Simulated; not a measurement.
# GaP (F-43m): the host for defect calculations, part 2 of 2

Before any defect goes in: GaP (F-43m) at rest, and how it screens a charge.

Plane-wave PAW DFT, r2SCAN; relaxation of the host's cell and atoms; PAW set soft_1 (the session's first sound run).

So far, mean electronic dielectric tensor: step 3 (dielectric tensors of the host) 10.7.

**5. Defect free supercell at the zone centre**

Level of this step: plane-wave PAW DFT, r2SCAN; single point of the defect-free host, a test of the k-point sampling; PAW set soft_1.

The supercell is run at the zone centre, to see how far that sampling misses the dense mesh.

System of this step: GaP (F-43m). The cell holds 54 atoms: 27 Ga and 27 P. Cell: a = 11.565 Å, b = 11.565 Å, c = 11.565 Å, α = 60.0°, β = 60.0°, γ = 60.0°.

pristine.sampling_gamma/input.yaml reads:

```yaml
crystal:
  lattice:
    - [0.0, 8.1774375, 8.1774375]
    - [8.1774375, 0.0, 8.1774375]
    - [8.1774375, 8.1774375, 0.0]
  atoms:
    - { symbol: Ga, position: [0.0, 0.0, 0.0] }
    - { symbol: P, position: [0.25, 0.25, 0.25] }
    - { symbol: Ga, position: [0.0, 0.0, 0.3333333333] }
    - { symbol: P, position: [0.25, 0.25, 0.5833333333] }
    - { symbol: Ga, position: [0.0, 0.0, 0.6666666667] }
    - { symbol: P, position: [0.25, 0.25, 0.9166666667] }
    - { symbol: Ga, position: [0.0, 0.3333333333, 0.0] }
    - { symbol: P, position: [0.25, 0.5833333333, 0.25] }
    - { symbol: Ga, position: [0.0, 0.3333333333, 0.3333333333] }
    - { symbol: P, position: [0.25, 0.5833333333, 0.5833333333] }
    - { symbol: Ga, position: [0.0, 0.3333333333, 0.6666666667] }
    - { symbol: P, position: [0.25, 0.5833333333, 0.9166666667] }
    - { symbol: Ga, position: [0.0, 0.6666666667, 0.0] }
    - { symbol: P, position: [0.25, 0.9166666667, 0.25] }
    - { symbol: Ga, position: [0.0, 0.6666666667, 0.3333333333] }
    - { symbol: P, position: [0.25, 0.9166666667, 0.5833333333] }
    - { symbol: Ga, position: [0.0, 0.6666666667, 0.6666666667] }
    - { symbol: P, position: [0.25, 0.9166666667, 0.9166666667] }
    - { symbol: Ga, position: [0.3333333333, 0.0, 0.0] }
    - { symbol: P, position: [0.5833333333, 0.25, 0.25] }
    - { symbol: Ga, position: [0.3333333333, 0.0, 0.3333333333] }
    - { symbol: P, position: [0.5833333333, 0.25, 0.5833333333] }
    - { symbol: Ga, position: [0.3333333333, 0.0, 0.6666666667] }
    - { symbol: P, position: [0.5833333333, 0.25, 0.9166666667] }
    - { symbol: Ga, position: [0.3333333333, 0.3333333333, 0.0] }
    - { symbol: P, position: [0.5833333333, 0.5833333333, 0.25] }
    - { symbol: Ga, position: [0.3333333333, 0.3333333333, 0.3333333333] }
    - { symbol: P, position: [0.5833333333, 0.5833333333, 0.5833333333] }
    - { symbol: Ga, position: [0.3333333333, 0.3333333333, 0.6666666667] }
    - { symbol: P, position: [0.5833333333, 0.5833333333, 0.9166666667] }
    - { symbol: Ga, position: [0.3333333333, 0.6666666667, 0.0] }
    - { symbol: P, position: [0.5833333333, 0.9166666667, 0.25] }
    - { symbol: Ga, position: [0.3333333333, 0.6666666667, 0.3333333333] }
    - { symbol: P, position: [0.5833333333, 0.9166666667, 0.5833333333] }
    - { symbol: Ga, position: [0.3333333333, 0.6666666667, 0.6666666667] }
    - { symbol: P, position: [0.5833333333, 0.9166666667, 0.9166666667] }
    - { symbol: Ga, position: [0.6666666667, 0.0, 0.0] }
    - { symbol: P, position: [0.9166666667, 0.25, 0.25] }
    - { symbol: Ga, position: [0.6666666667, 0.0, 0.3333333333] }
    - { symbol: P, position: [0.9166666667, 0.25, 0.5833333333] }
    - { symbol: Ga, position: [0.6666666667, 0.0, 0.6666666667] }
    - { symbol: P, position: [0.9166666667, 0.25, 0.9166666667] }
    - { symbol: Ga, position: [0.6666666667, 0.3333333333, 0.0] }
    - { symbol: P, position: [0.9166666667, 0.5833333333, 0.25] }
    - { symbol: Ga, position: [0.6666666667, 0.3333333333, 0.3333333333] }
    - { symbol: P, position: [0.9166666667, 0.5833333333, 0.5833333333] }
    - { symbol: Ga, position: [0.6666666667, 0.3333333333, 0.6666666667] }
    - { symbol: P, position: [0.9166666667, 0.5833333333, 0.9166666667] }
    - { symbol: Ga, position: [0.6666666667, 0.6666666667, 0.0] }
    - { symbol: P, position: [0.9166666667, 0.9166666667, 0.25] }
    - { symbol: Ga, position: [0.6666666667, 0.6666666667, 0.3333333333] }
    - { symbol: P, position: [0.9166666667, 0.9166666667, 0.5833333333] }
    - { symbol: Ga, position: [0.6666666667, 0.6666666667, 0.6666666667] }
    - { symbol: P, position: [0.9166666667, 0.9166666667, 0.9166666667] }
basis:
  ecutwfc: 500
  xc_grid: 2
hamiltonian:
  xc: r2scan
  pseudopotentials: { kind: paw, paw: { folder: soft_1 } }
kpoints:
  mp_grid: { grid: [1, 1, 1] }
scf:
  occupations: { method: fermi_dirac, width: 0.01 }
  max_iter: 100
  lower_state_search: "off"
checkpoint:
  write: "../pristine.sampling_gamma.run"
  compress: false
  write_wavefunctions: false
  write_every: 100000
```

Run with:

```bash
dft run input.yaml --threads 32 --pin off --max-ram 84787MiB --backend cuda --events-out ev --progress --plain --runs-dir out --max-vram 78GiB
```

Numbers of over 12 decimals in the logs are rounded to 6 here.

The log of the run:

```text
[...]
GPU FFT provider: cuFFT
GPU libraries: cuBLAS 13.8.1, cuFFT 12.4.0, cuSOLVER 12.3.2
[...]
Crystal: 54 atoms, lattice volume = 1093.658 Å³
Basis set: ecut = 500 eV, 27725 PW (Γ), exchange–correlation on 180×180×180 points (8 copies of the dense FFT grid, shifted against one another)
Bands: 297, of which v1, the nominal top of the filled ones, is band 243 counted from 1 (242 counted from 0)
Symmetry: 648 space group operations
[...]
k-points: 1
[...]
GPU buffer pool allocated for 729000 grid points (all kernels)
[...]
SCF iter   1: F=-122846.695817 eV  HF=-122850.954156 eV  |Δ(HF+E_count)|=         —  Δρ=5.49e-2  dr2=2.37e1  dr2_τ=5.97e-1  Hψ=1145
[...]
SCF iter   3: F=-122850.164891 eV  HF=-122850.164910 eV  |Δ(HF+E_count)|=   4.66e-1  Δρ=3.63e-3  dr2=2.19e-1  dr2_τ=3.50e-3  Hψ=370
automatic band count: iteration 3 solves 281 bands in place of 297: the levels show a gap, and the empty bands left out lie too high to hold charge; the band table lists the bands solved (type scf.n_extra_bands for more)
SCF iter   4: F=-122850.183958 eV  HF=-122850.188562 eV  |Δ(HF+E_count)|=   2.37e-2  Δρ=1.80e-3  dr2=1.71e-2  dr2_τ=2.61e-4  Hψ=535
[...]
SCF iter   9: F=-122850.189170 eV  HF=-122850.189170 eV  |Δ(HF+E_count)|=   2.06e-7  Δρ=1.17e-6  dr2=2.51e-8  dr2_τ=2.36e-10  Hψ=753
SCF 1 converged in 9 iterations: F = -122850.189170 eV  dr2 = 2.51e-8
[...]
SCF converged after 9 iterations
Free energy (F): -122850.189170 eV
[...]
Internal energy: -122850.189170 eV  (E = F + TS)
E sigma→0 (E₀):  -122850.189170 eV
Fermi energy:    7.954454 eV
[...]
```

The job ended after 1.4 s (1 × NVIDIA GB200 with 32 threads of Arm Neoverse V2, shared host; peak memory 1.2 GiB; 3.3 s of CPU time).

**6. Defect free supercell at the quarter point**

The supercell is run at one point off the zone centre, to see how far that sampling misses the dense mesh.

pristine.sampling_quarter/input.yaml, as its differences from pristine.sampling_gamma/input.yaml of step 5:

```diff
@@ -67,3 +67,3 @@
 kpoints:
-  mp_grid: { grid: [1, 1, 1] }
+  mp_grid: { grid: [1, 1, 1], shift: [0.25, 0.25, 0.25] }
 scf:
@@ -73,3 +73,3 @@
 checkpoint:
-  write: "../pristine.sampling_gamma.run"
+  write: "../pristine.sampling_quarter.run"
   compress: false
```

The log of the run:

```text
[...]
GPU FFT provider: cuFFT
GPU libraries: cuBLAS 13.8.1, cuFFT 12.4.0, cuSOLVER 12.3.2
[...]
Crystal: 54 atoms, lattice volume = 1093.658 Å³
Basis set: ecut = 500 eV, 27725 PW (Γ), exchange–correlation on 180×180×180 points (8 copies of the dense FFT grid, shifted against one another)
Bands: 297, of which v1, the nominal top of the filled ones, is band 243 counted from 1 (242 counted from 0)
Symmetry: 162 space group operations
k-points: 1
[...]
GPU buffer pool allocated for 729000 grid points (all kernels)
[...]
SCF iter   1: F=-122854.427003 eV  HF=-122857.483198 eV  |Δ(HF+E_count)|=         —  Δρ=5.22e-2  dr2=2.05e1  dr2_τ=5.16e-1  Hψ=1156
[...]
SCF iter   9: F=-122857.216440 eV  HF=-122857.216440 eV  |Δ(HF+E_count)|=   1.77e-7  Δρ=8.58e-7  dr2=1.29e-8  dr2_τ=1.05e-10  Hψ=910
SCF 1 converged in 9 iterations: F = -122857.216440 eV  dr2 = 1.29e-8
[...]
SCF converged after 9 iterations
Free energy (F): -122857.216440 eV
[...]
Internal energy: -122857.216440 eV  (E = F + TS)
E sigma→0 (E₀):  -122857.216440 eV
Fermi energy:    7.909686 eV
[...]
```

Run time: 1.4 s. Hardware: 1 × NVIDIA GB200 with 32 threads; peak memory 1.4 GiB; 3.3 s of CPU time.

**7. Summary of results**

```json
{
 "primitive cell vectors, lengths": "3.855, 3.855, 3.855 Å",
 "electronic dielectric constant": "10.68",
 "static dielectric constant": "12.72",
 "gap on the k-mesh of the response run (PBEsol)": "1.52 eV",
 "energy an atom at the zone centre alone less that on the dense mesh": "0.242 eV",
 "energy an atom at one point at (¼, ¼, ¼) less that on the dense mesh": "0.112 eV"
}
```

In words: The k-mesh can miss the band edges, so this gap is an upper bound at this level. All at zero temperature.

[Logs are printed without paths, hosts, clocks, repeated set-up lines and the standing remarks that a program may print on its own settings, such as how far it seeks lower states.]

[Hosts, paths, dates, database ids (printed as entryN), source tags and the programs' standing remarks are cut or masked in the printed files.]

[Runs of the host that timed out are not shown.]

[For some hosts the program warned that the k-mesh of the response run may be too coarse for force constants and the static dielectric constant; such warnings are not always shown.]

[The program warned that the k-mesh of a response run behind this text may be too coarse: force constants, and the static dielectric constant and all else formed from them, are not shown converged.]
